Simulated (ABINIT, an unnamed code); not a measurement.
# ZnS (F-43m): elastic constants by linear response, part 3 of 3

How stiff is ZnS (F-43m), and how do its ions respond?

ABINIT 10.8.3; DFT LDA, scalar-relativistic, plane waves, PseudoDojo norm-conserving pseudopotentials.

So far. Step 6 (Linear response at Γ): The acoustic modes at Γ come out as far as 3.3 cm⁻¹ from zero, where they should vanish, a small numerical error; the Born charges miss their sum rule by 2.3e-5 e, which is good. Step 7 (Modes with the sum rule): The rule moves no optical mode by more than 0.1 cm⁻¹.

The database entry behind the starting cell differs from later determinations by our own check (about 0.1 % short), so it need not match the best structure at ambient conditions.

### Step 8. Finite strains in the unnamed code

Finite strains of the cell give the same constants by another road.

This step: DFT LDA, scalar-relativistic, plane waves, PseudoDojo norm-conserving pseudopotentials (unnamed code).

File input.yaml:

```yaml
crystal:
  lattice:
    - [-2.6475848952, 0.0, 2.6475848952]
    - [0.0, 2.6475848952, 2.6475848952]
    - [-2.6475848952, 2.6475848952, 0.0]
  atoms:
    - { symbol: Zn, position: [0.25, 0.25, 0.25] }
    - { symbol: S, position: [0.0, 0.0, 0.0] }
kpoints:
  mp_grid: { grid: [12, 12, 12] }
hamiltonian:
  xc: lda
  pseudopotentials: { kind: nc, accuracy: standard }
scf:
  occupations: { method: fixed }
output:
  forces: true
  stress: true
  eigenvalues: true
basis:
  ecutwfc: 1387.781
elastic:
  mode: relaxed_ion
```

On the command line:

```bash
$ dft run input.yaml --threads 8 --pin off --max-ram 16384MiB --backend cpu --events-out ev --progress --plain --runs-dir out
```

Output:

```text
Engine: dft, x86_64-unknown-linux-gnu
Pseudopotentials: kind: nc
Pseudopotential: Zn, nc, valence charge 20, recommended cutoff 1142.878222 eV (normal), Zn.nc.paw (PseudoDojo's, or run here from an input of PseudoDojo's; its table is named by hamiltonian.pseudopotentials.accuracy)
Pseudopotential: S, nc, valence charge 6, recommended cutoff 734.707429 eV (normal), S.nc.paw (PseudoDojo's, or run here from an input of PseudoDojo's; its table is named by hamiltonian.pseudopotentials.accuracy)
Functional definition: SPW92
  exchange = slater_x
  correlation = pw_c
Crystal: 2 atoms, lattice volume = 37.118 Å³
Basis set: ecut = 1387.781 eV, 4285 PW (Γ)
Bands: 17, of which v1, the nominal top of the filled ones, is band 13 counted from 1 (12 counted from 0)
Symmetry: 24 space group operations
Space group: F-43m (ITA 216), of the structure as read, at distance tolerance 3.3e-5 Å
k-points: 72 of 1728 (time reversal used)
Non-local potential: Zn, projectors of the file, l = 0: 2, l = 1: 2, l = 2: 2
Non-local potential: S, projectors of the file, l = 0: 2, l = 1: 2, l = 2: 2
Initial density: superposition of atomic densities (chi_scale 0.1, normalization cell, long waves kept (reshape's long-wave potential 0.00 eV rms))
Initial wavefunctions: pseudopotential atomic-orbital guess
Functional: x = slater, c = lda
SCF iter   1: F=—  HF=-5987.748514 eV  |F-HF|=—  |Δ(HF+E_count)|=         —  Δρ=4.72e-2  dr2=4.15e-1  ethr=3.10e-3  ⟨swp⟩=5.1  Hψ=5614  notcnv=0  defer=126
preconditioner: auto → none  [insulator: Δε(μ)=2.326 eV  Ē_g=12.870 eV  n_scr=14 (ndim 8)  ℏωp=25.9 eV  f_vac=0.017  ε∞_Penn≈5.0]
SCF iter   2: F=—  HF=-5987.631169 eV  |F-HF|=—  |Δ(HF+E_count)|=   1.17e-1  Δρ=1.62e-2  dr2=4.79e-2  ethr=1.60e-3  ⟨swp⟩=2.2  Hψ=2532  notcnv=0  defer=135
SCF iter   3: F=—  HF=-5987.619669 eV  |F-HF|=—  |Δ(HF+E_count)|=   1.15e-2  Δρ=7.73e-3  dr2=9.34e-3  ethr=1.84e-4  ⟨swp⟩=2.9  Hψ=2195  notcnv=0  defer=138
SCF iter   4: F=—  HF=-5987.617337 eV  |F-HF|=—  |Δ(HF+E_count)|=   2.33e-3  Δρ=1.05e-3  dr2=3.09e-4  ethr=3.59e-5  ⟨swp⟩=3.2  Hψ=2652  notcnv=0  defer=141
SCF iter   5: F=—  HF=-5987.617270 eV  |F-HF|=—  |Δ(HF+E_count)|=   6.70e-5  Δρ=2.57e-4  dr2=7.50e-6  ethr=1.19e-6  ⟨swp⟩=2.2  Hψ=1679  notcnv=0  defer=138
SCF iter   6: F=—  HF=-5987.617269 eV  |F-HF|=—  |Δ(HF+E_count)|=   1.24e-6  Δρ=2.90e-5  dr2=1.12e-7  ethr=2.89e-8  ⟨swp⟩=2.4  Hψ=1935  notcnv=0  defer=134
SCF iter   7: F=—  HF=-5987.617136 eV  |F-HF|=—  |Δ(HF+E_count)|=   1.33e-4  Δρ=4.44e-6  dr2=2.90e-9  ethr=4.30e-10  ⟨swp⟩=2.5  Hψ=2121  notcnv=0  defer=2
SCF iter   8: F=—  HF=-5987.617136 eV  |F-HF|=—  |Δ(HF+E_count)|=  8.40e-10  Δρ=2.96e-7  dr2=7.22e-12  ethr=1.12e-11  ⟨swp⟩=2.4  Hψ=2039  notcnv=0  defer=2
SCF iter   9: F=—  HF=-5987.617136 eV  |F-HF|=—  |Δ(HF+E_count)|=  3.64e-12  Δρ=3.13e-8  dr2=1.16e-13  ethr=2.78e-14 (applied; sched 1.00e-12)  ⟨swp⟩=2.1  Hψ=2114  notcnv=0  defer=2
SCF iter  10: F=-5987.617136 eV  HF=-5987.617136 eV  |F-HF|=1.82e-12  |Δ(HF+E_count)|=  1.82e-12  Δρ=1.85e-9  dr2=1.06e-15  ethr=1.00e-12  ⟨swp⟩=6.6  Hψ=5909  notcnv=0
SCF 1 converged in 10 iterations: F = -5987.617136 eV  dr2 = 1.06e-15
Crystal: 2 atoms, lattice volume = 36.969 Å³
Symmetry: 8 space group operations
k-points: 163 of 1728 (time reversal used)
Initial density: handed on by an earlier stage of this run
Initial wavefunctions: those handed on with the density
iter 1 solved again at ethr=1.12e-7 eV; its pass at ethr=3.10e-3 eV (dr2=2.91e-5 eV) is discarded
SCF iter   1: F=—  HF=-5987.616972 eV  |F-HF|=—  |Δ(HF+E_count)|=         —  Δρ=2.86e-4  dr2=2.14e-5  ethr=1.12e-7  ⟨swp⟩=3.0  Hψ=17073  notcnv=0  defer=323
preconditioner: auto → none  [insulator: Δε(μ)=2.139 eV  Ē_g=12.452 eV  n_scr=14 (ndim 8)  ℏωp=25.9 eV  f_vac=0.073  ε∞_Penn≈5.3]
SCF iter   2: F=—  HF=-5987.616959 eV  |F-HF|=—  |Δ(HF+E_count)|=   1.28e-5  Δρ=1.23e-4  dr2=2.95e-6  ethr=8.24e-8  ⟨swp⟩=2.2  Hψ=3545  notcnv=0  defer=44
SCF iter   3: F=—  HF=-5987.616919 eV  |F-HF|=—  |Δ(HF+E_count)|=   4.00e-5  Δρ=4.66e-5  dr2=4.50e-7  ethr=1.14e-8  ⟨swp⟩=2.1  Hψ=4117  notcnv=0  defer=7
SCF iter   4: F=—  HF=-5987.616919 eV  |F-HF|=—  |Δ(HF+E_count)|=   8.77e-8  Δρ=1.30e-5  dr2=1.94e-8  ethr=1.73e-9  ⟨swp⟩=2.0  Hψ=4095  notcnv=0  defer=7
SCF iter   5: F=—  HF=-5987.616919 eV  |F-HF|=—  |Δ(HF+E_count)|=   2.45e-9  Δρ=3.36e-6  dr2=1.57e-9  ethr=7.47e-11  ⟨swp⟩=2.0  Hψ=4627  notcnv=0  defer=7
SCF iter   6: F=—  HF=-5987.616919 eV  |F-HF|=—  |Δ(HF+E_count)|=  3.64e-12  Δρ=4.60e-7  dr2=2.86e-11  ethr=6.05e-12  ⟨swp⟩=2.5  Hψ=4253  notcnv=0  defer=7
SCF iter   7: F=—  HF=-5987.616919 eV  |F-HF|=—  |Δ(HF+E_count)|=  2.73e-12  Δρ=4.79e-8  dr2=3.67e-13  ethr=1.10e-13 (applied; sched 1.00e-12)  ⟨swp⟩=2.6  Hψ=4945  notcnv=0  defer=7
SCF iter   8: F=-5987.616919 eV  HF=-5987.616919 eV  |F-HF|=3.64e-12  |Δ(HF+E_count)|=  9.09e-13  Δρ=6.17e-9  dr2=8.19e-15  ethr=1.00e-12  ⟨swp⟩=5.0  Hψ=9688  notcnv=0
SCF 2 converged in 8 iterations: F = -5987.616919 eV  dr2 = 8.19e-15
Crystal: 2 atoms, lattice volume = 37.266 Å³
Basis set: ecut = 1387.781 eV, 4349 PW (Γ)
iter 1 solved again at ethr=1.45e-11 eV; its pass at ethr=3.10e-3 eV (dr2=3.77e-9 eV) is discarded
SCF iter   1: F=—  HF=-5987.616920 eV  |F-HF|=—  |Δ(HF+E_count)|=         —  Δρ=3.90e-6  dr2=3.02e-9  ethr=1.45e-11  ⟨swp⟩=3.2  Hψ=15495  notcnv=0  defer=174
preconditioner: auto → none  [insulator: Δε(μ)=2.106 eV  Ē_g=12.410 eV  n_scr=14 (ndim 8)  ℏωp=25.8 eV  f_vac=0.075  ε∞_Penn≈5.3]
SCF iter   2: F=—  HF=-5987.616920 eV  |F-HF|=—  |Δ(HF+E_count)|=  5.81e-10  Δρ=1.84e-6  dr2=4.09e-10  ethr=1.16e-11  ⟨swp⟩=2.1  Hψ=4115  notcnv=0  defer=174
SCF iter   3: F=—  HF=-5987.616920 eV  |F-HF|=—  |Δ(HF+E_count)|=  3.37e-11  Δρ=8.76e-7  dr2=8.00e-11  ethr=1.57e-12  ⟨swp⟩=2.2  Hψ=4162  notcnv=0  defer=174
SCF iter   4: F=—  HF=-5987.616920 eV  |F-HF|=—  |Δ(HF+E_count)|=  9.09e-12  Δρ=4.14e-7  dr2=2.07e-11  ethr=3.08e-13 (applied; sched 1.00e-12)  ⟨swp⟩=2.9  Hψ=4679  notcnv=0  defer=174
SCF iter   5: F=—  HF=-5987.616920 eV  |F-HF|=—  |Δ(HF+E_count)|=    0.00e0  Δρ=9.08e-8  dr2=9.87e-13  ethr=7.95e-14 (applied; sched 1.00e-12)  ⟨swp⟩=2.5  Hψ=4276  notcnv=0  defer=174
SCF iter   6: F=-5987.616920 eV  HF=-5987.616920 eV  |F-HF|=1.82e-12  |Δ(HF+E_count)|=    0.00e0  Δρ=9.42e-9  dr2=1.15e-14  ethr=1.00e-12  ⟨swp⟩=3.0  Hψ=11907  notcnv=0
SCF 3 converged in 6 iterations: F = -5987.616920 eV  dr2 = 1.15e-14
Crystal: 2 atoms, lattice volume = 37.192 Å³
Basis set: ecut = 1387.781 eV, 4333 PW (Γ)
[...]
relax step   3: F+E_penalty+E_count = -5987.61703990 eV  Δ(F+E_penalty+E_count) = -2.539e-5 eV  max|allowed force component| = 7.133e-7 eV/Å  Δτ_max = 0.0014 Å  (7 SCF iters, accepted)
[...]
relax step   1: F+E_penalty+E_count = -5987.61709868 eV  Δ(F+E_penalty+E_count) = +0.000e0 eV  max|allowed force component| = 1.351e-2 eV/Å  Δτ_max = 0.0000 Å  (9 SCF iters, accepted)
[...]
relax step   2: F+E_penalty+E_count = -5987.61711222 eV  Δ(F+E_penalty+E_count) = -1.354e-5 eV  max|allowed force component| = 6.307e-7 eV/Å  Δτ_max = 0.0010 Å  (7 SCF iters, accepted)
[...]
relax step   1: F+E_penalty+E_count = -5987.61709868 eV  Δ(F+E_penalty+E_count) = +0.000e0 eV  max|allowed force component| = 1.351e-2 eV/Å  Δτ_max = 0.0000 Å  (9 SCF iters, accepted)
[...]
relax step   2: F+E_penalty+E_count = -5987.61711222 eV  Δ(F+E_penalty+E_count) = -1.354e-5 eV  max|allowed force component| = 1.177e-9 eV/Å  Δτ_max = 0.0010 Å  (7 SCF iters, accepted)
[...]
relax step   1: F+E_penalty+E_count = -5987.61698574 eV  Δ(F+E_penalty+E_count) = +0.000e0 eV  max|allowed force component| = 2.702e-2 eV/Å  Δτ_max = 0.0000 Å  (9 SCF iters, accepted)
iter 1 solved again at ethr=3.08e-8 eV; its pass at ethr=3.10e-3 eV (dr2=8.01e-6 eV) is discarded
SCF iter   1: F=—  HF=-5987.617203 eV  |F-HF|=—  |Δ(HF+E_count)|=         —  Δρ=2.97e-4  dr2=1.05e-5  ethr=3.08e-8  ⟨swp⟩=3.0  Hψ=24564  notcnv=0  defer=555
SCF iter   2: F=—  HF=-5987.617206 eV  |F-HF|=—  |Δ(HF+E_count)|=   3.65e-6  Δρ=1.15e-4  dr2=9.31e-7  ethr=3.08e-8  ⟨swp⟩=2.3  Hψ=7617  notcnv=0  defer=514
SCF iter   3: F=—  HF=-5987.617040 eV  |F-HF|=—  |Δ(HF+E_count)|=   1.66e-4  Δρ=3.13e-5  dr2=6.49e-8  ethr=3.58e-9  ⟨swp⟩=1.7  Hψ=6540  notcnv=0  defer=54
SCF iter   4: F=—  HF=-5987.617040 eV  |F-HF|=—  |Δ(HF+E_count)|=   6.16e-9  Δρ=2.70e-6  dr2=9.46e-10  ethr=2.50e-10  ⟨swp⟩=2.2  Hψ=7681  notcnv=0  defer=55
SCF iter   5: F=—  HF=-5987.617040 eV  |F-HF|=—  |Δ(HF+E_count)|=  2.66e-10  Δρ=7.89e-7  dr2=1.20e-10  ethr=3.64e-12  ⟨swp⟩=2.3  Hψ=8174  notcnv=0  defer=55
SCF iter   6: F=—  HF=-5987.617040 eV  |F-HF|=—  |Δ(HF+E_count)|=  2.82e-11  Δρ=3.06e-7  dr2=1.99e-11  ethr=4.60e-13 (applied; sched 1.00e-12)  ⟨swp⟩=2.1  Hψ=8161  notcnv=0  defer=55
SCF iter   7: F=—  HF=-5987.617040 eV  |F-HF|=—  |Δ(HF+E_count)|=  5.46e-12  Δρ=6.43e-8  dr2=6.56e-13  ethr=7.66e-14 (applied; sched 1.00e-12)  ⟨swp⟩=2.3  Hψ=7077  notcnv=0  defer=55
SCF iter   8: F=-5987.617040 eV  HF=-5987.617040 eV  |F-HF|=9.09e-13  |Δ(HF+E_count)|=  9.09e-13  Δρ=1.35e-8  dr2=2.68e-14  ethr=1.00e-12  ⟨swp⟩=5.1  Hψ=17941  notcnv=0
SCF 17 converged in 8 iterations: F = -5987.617040 eV  dr2 = 2.68e-14
relax step   2: F+E_penalty+E_count = -5987.61703990 eV  Δ(F+E_penalty+E_count) = -5.415e-5 eV  max|allowed force component| = 1.784e-6 eV/Å  Δτ_max = 0.0020 Å  (8 SCF iters, accepted)
iter 1 solved again at ethr=1.00e-12 eV; its pass at ethr=3.10e-3 eV (dr2=8.33e-12 eV) is discarded
SCF iter   1: F=—  HF=-5987.617040 eV  |F-HF|=—  |Δ(HF+E_count)|=         —  Δρ=1.14e-8  dr2=1.94e-14  ethr=1.00e-12  ⟨swp⟩=2.0  Hψ=23941  notcnv=0  defer=5
SCF iter   2: F=-5987.617040 eV  HF=-5987.617040 eV  |F-HF|=9.09e-13  |Δ(HF+E_count)|=  9.09e-13  Δρ=4.36e-9  dr2=1.92e-15  ethr=1.00e-12  ⟨swp⟩=5.7  Hψ=17388  notcnv=0
SCF 18 converged in 2 iterations: F = -5987.617040 eV  dr2 = 1.92e-15
SCF converged after 10 iterations
Free energy (F): -5987.617136 eV
Harris-Foulkes:  -5987.617136 eV  (|F-HF|=1.82e-12)
Internal energy: -5987.617136 eV  (E = F + TS)
E sigma→0 (E₀):  -5987.617136 eV
Fermi energy:    7.947464 eV
--- Per-component energies (eV) ---
  E_band       = -620.425070
  E_kinetic    = 2614.976881
  E_local      = -6131.751974  (includes V_loc(G=0)·N_el)
  E_nonlocal   = -1266.271701
  E_hartree    = 2464.896397
  E_xc         = -689.740583
  E_vxc        = -767.171068  (∫ρ·V_xc dr)
  E_ewald      = -2979.726155
  E_smearing   = -0.000000  (= −TS)
  E_closure    = 0.000000  (closes the sum)
  Σ components = -5987.617136   (vs F -5987.617136, Δ=0.00e0)
--- Forces (eV/Å), atoms counted from 1 ---
  atom   1  Zn     0.00000000     0.00000000     0.00000000
  atom   2  S     -0.00000000    -0.00000000     0.00000000
  max |Σ_I F_I| component: 5.55e-17 eV/Å
--- Stress (GPa, compression-positive) ---
       -0.000145      -0.000000       0.000000
       -0.000000      -0.000145       0.000000
        0.000000       0.000000      -0.000145
  P = ⅓ Tr σ = -0.0001 GPa (-0.001 kbar)
--- Band table (eV; the first three rows and the last of 72) ---
  k-point 0: bands = [... 9 lower, 1.7721, 7.9475, 7.9475, 7.9475, 10.0767, 14.1232, 14.1232, 14.1232]
  k-point 1: bands = [... 9 lower, 1.7709, 7.3110, 7.8693, 7.8693, 10.5644, 14.0603, 14.2556, 14.2556]
  k-point 2: bands = [... 9 lower, 1.7695, 6.1334, 7.6689, 7.6689, 11.1911, 14.1730, 14.5574, 14.5574]
  k-point 71: bands = [... 9 lower, 2.2468, 2.9722, 4.8386, 4.9366, 13.4564, 14.1069, 15.7415, 15.9136]
--- Elastic constants: 2 strain directions × 4 members + reference (group order 24) ---
  dense FFT box of the reference and of every strained cell: 48×48×48
  strains applied: 11, 23; error gains: componentwise 1.00 (the most a stress slope's error grows in a printed constant), spectral 1.73 (1 for all six strains in a standard setting)
  C = ∂σ_k/∂η_j (tension-positive GPa; Voigt order 11 22 33 23 13 12):
       116.830     71.451     71.451     -0.000      0.000      0.000
        71.451    116.830     71.451     -0.000      0.000      0.000
        71.451     71.451    116.830     -0.000      0.000     -0.000
         0.000      0.000     -0.000     52.026     -0.000      0.000
         0.000      0.000     -0.000      0.000     52.026     -0.000
        -0.000      0.000      0.000      0.000     -0.000     52.026
  reference stress σ⁰ (GPa):      0.000      0.000      0.000     -0.000     -0.000      0.000
  C* (energy form; C + prestress term) asymmetry max|C*_kj − C*_jk| = 2.842e-14 GPa — a small one proves nothing (zero by symmetry where the batch's group is 432, −43m or m−3m); a large one is finite-difference/SCF noise where every solve meets its electron count
  moduli (Voigt/Reuss/Hill, GPa): K = 86.58/86.58/86.58   G = 40.29/34.29/37.29   E = 97.83   ν = 0.312
  mechanically stable: yes (min eigenvalue of sym C = 45.38 GPa)
  strain η (Voigt 11):  stress-route row diagonal C_11 = 116.83 GPa, energy-path curvature d²(F+E_count+ΔE)/dδ²/Ω₀ = 116.83 GPa
    cells at ±δ against ±2δ: C31 71.45 and 71.46 GPa, apart by 0.00 % of the column's largest entry
         δ    σ_11 (GPa)             F (eV)   n_scf  n_hpsi   n_pw
    -4.000e-3      -0.4694       -5987.6169193       8   53809   4369   relax 0 steps, max|allowed force component| 4.23e-16 eV/Å
    -2.000e-3      -0.2341       -5987.6170822       2   31791   4381   relax 0 steps, max|allowed force component| 4.86e-17 eV/Å
     2.000e-3       0.2333       -5987.6170822       2   29240   4397   relax 0 steps, max|allowed force component| 5.55e-17 eV/Å
     4.000e-3       0.4653       -5987.6169203       6   46082   4401   relax 0 steps, max|allowed force component| 4.27e-16 eV/Å
  strain η (Voigt 23):  stress-route row diagonal C_44 = 52.03 GPa, energy-path curvature d²(F+E_count+ΔE)/dδ²/Ω₀ = 52.03 GPa
    cells at ±δ against ±2δ: C44 52.03 and 52.03 GPa, apart by 0.00 % of the column's largest entry
         δ    σ_23 (GPa)             F (eV)   n_scf  n_hpsi   n_pw
    -4.000e-3      -0.2081       -5987.6170399       2   43875   4387   relax 3 steps, max|allowed force component| 7.13e-7 eV/Å
    -2.000e-3      -0.1041       -5987.6171122       2   44388   4389   relax 2 steps, max|allowed force component| 6.31e-7 eV/Å
     2.000e-3       0.1041       -5987.6171122       2   44512   4389   relax 2 steps, max|allowed force component| 1.18e-9 eV/Å
     4.000e-3       0.2081       -5987.6170399       2   43794   4387   relax 2 steps, max|allowed force component| 1.78e-6 eV/Å
```

Wall time 1.9 min (8 threads of Intel Xeon Platinum 8375C at 2.90GHz (Ice Lake), shared host); peak memory 1.2 GiB.

Numbers from this step:

| Property | Result |
| --- | --- |
| pressure | -1.45e-4 GPa |

The Voigt bulk modulus by finite strains is 86.58 GPa.

### Step 9. Side by side

The two runs side by side. Further quantities:

```tsv
quantity	ABINIT	unnamed code
C11 (GPa)	116.8	116.8
C12 (GPa)	71.45	71.45
C13 (GPa)	71.45	71.45
C22 (GPa)	116.8	116.8
C23 (GPa)	71.45	71.45
C33 (GPa)	116.8	116.8
C44 (GPa)	52.02	52.03
C55 (GPa)	52.02	52.03
C66 (GPa)	52.02	52.03
```

### Step 10. Results

| Property | Result |
| --- | --- |
| space group after relaxation | F-43m |
| volume per atom | 18.6 Å³ |
| highest optical zone-centre mode (no LO-TO term) | 291.9 cm⁻¹ |
| highest mode moved by the LO-TO term | 348.1 cm⁻¹ |
| mean high-frequency dielectric constant | 6.21 |
| largest Born charge in size (third of the trace) | 1.91 e |
| mean static dielectric constant | 8.84 |
| C11, C33, C44, C12 (relaxed ions) | 116.8, 116.8, 52.02, 71.45 GPa |
| imaginary optical modes at the zone centre (no q mesh in this session) | none |

In words: ZnS (F-43m) has a bulk modulus of 86.58 GPa (Voigt mean, relaxed ions). Its largest piezoelectric constant is 0.15 C/m² in size. At the LDA level the optical modes of ZnS (F-43m) at the zone centre (no LO-TO term) lie at 292 cm⁻¹. Along the directions run, the highest mode that the macroscopic field moves lies at 348 cm⁻¹. Lattice motion raises the mean dielectric constant from 6.213 to 8.84. Letting the ions relax under strain lowers the stiffness by up to 29 GPa. Strain response and finite strains agree within 0.0 % of the largest constant. The Born charge of Zn is 1.906 e against a formal charge of +2, close to the ionic value. The Lyddane-Sachs-Teller relation holds: (ωLO/ωTO)² is 1.42 and ε₀/ε∞ is 1.42. These are harmonic frequencies at zero temperature: anharmonic shifts and linewidths and thermal expansion are left out. The relaxed cell is 6 % smaller in volume than the measured one, and all results belong to that cell.

[Host names and launcher messages were left out of these logs when they were recorded.]

[Logs are printed without paths, hosts, clocks, repeated set-up lines and the standing remarks that a program may print on its own settings, such as how far it seeks lower states.]

[Hosts, paths, dates, database ids (printed as entryN), source tags and the programs' standing remarks are cut or masked in the printed files.]
